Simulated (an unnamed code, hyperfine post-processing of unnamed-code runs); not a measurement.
# A contact shift by hand: 23Na in Na4CoO3

A spin-polarised calculation (DFT, PBEsol+U, plane-wave PAW, default files (PAW set soft_2), collinear spin, scalar-relativistic; the unnamed code) with all Co moments parallel (S = 1.5 each) puts a spin density ρ↑ − ρ↓ of -0.004312 e/Å³, counted along the moments, at one Na nucleus (4 Co through links of 89 to 94° (2), 109° (1) and 164° (1)). Take g = 2, spin-only moments and Θ = 0 K (a pure Curie law); γ/2π of 23Na is 11.2688 MHz/T.

**Task.** Find the contact field, the hyperfine constant and the contact shift at 320 K and 290 K, supposing that the crystal is a paramagnet with these local moments at both.

1. A spin density ρ_s carries a moment density μB ρ_s, and the contact field is B_c = (2μ₀/3) μB ρ_s. For 1 e/Å³ that is 7.769 T, so B_c = -0.0335 T.

2. With H = A S·I summed over the ions, A = γB_c/(2πS) = 11.2688 × −0.0335 / 1.5 = -0.252 MHz.

3. In a field B0 the paramagnet reaches only a fraction of saturation, M/M_sat = g μB (S + 1) B0 / [3 k_B (T − Θ)]. At 320 K this is 3.4985e-03 per tesla, or 4.09 % at 11.7 T.

4. The shift is that fraction of B_c over B0, so B0 drops out: δ = -0.0335 × 3.4985e-03 × 10⁶ = -117 ppm at 320 K.

5. At 290 K it scales by (320 − Θ)/(290 − Θ) = 1.103, to -129 ppm.

6. The sign says that the spin at the nucleus is opposite to the Co moments, as where spin polarisation outweighs delocalisation. Over this level and the 2 others of the session's ladder with the same moment and an open gap (any hybrids aside), the field runs from -0.384 to -0.0335 T. Orbital and pseudocontact parts are not included.

Cost of the run (unnamed code, SCF and fields at the nuclei, PBEsol+U, spin-polarised, Na4CoO3, 16 atoms, k-mesh 5×5×3, cutoff 420 eV): 63 s of wall time on 4 threads of Intel Xeon Platinum 8375C at 2.90GHz (Ice Lake), shared host.

[Hosts, paths, dates, database ids (printed as entryN), source tags and the programs' standing remarks are cut or masked in the printed files.]
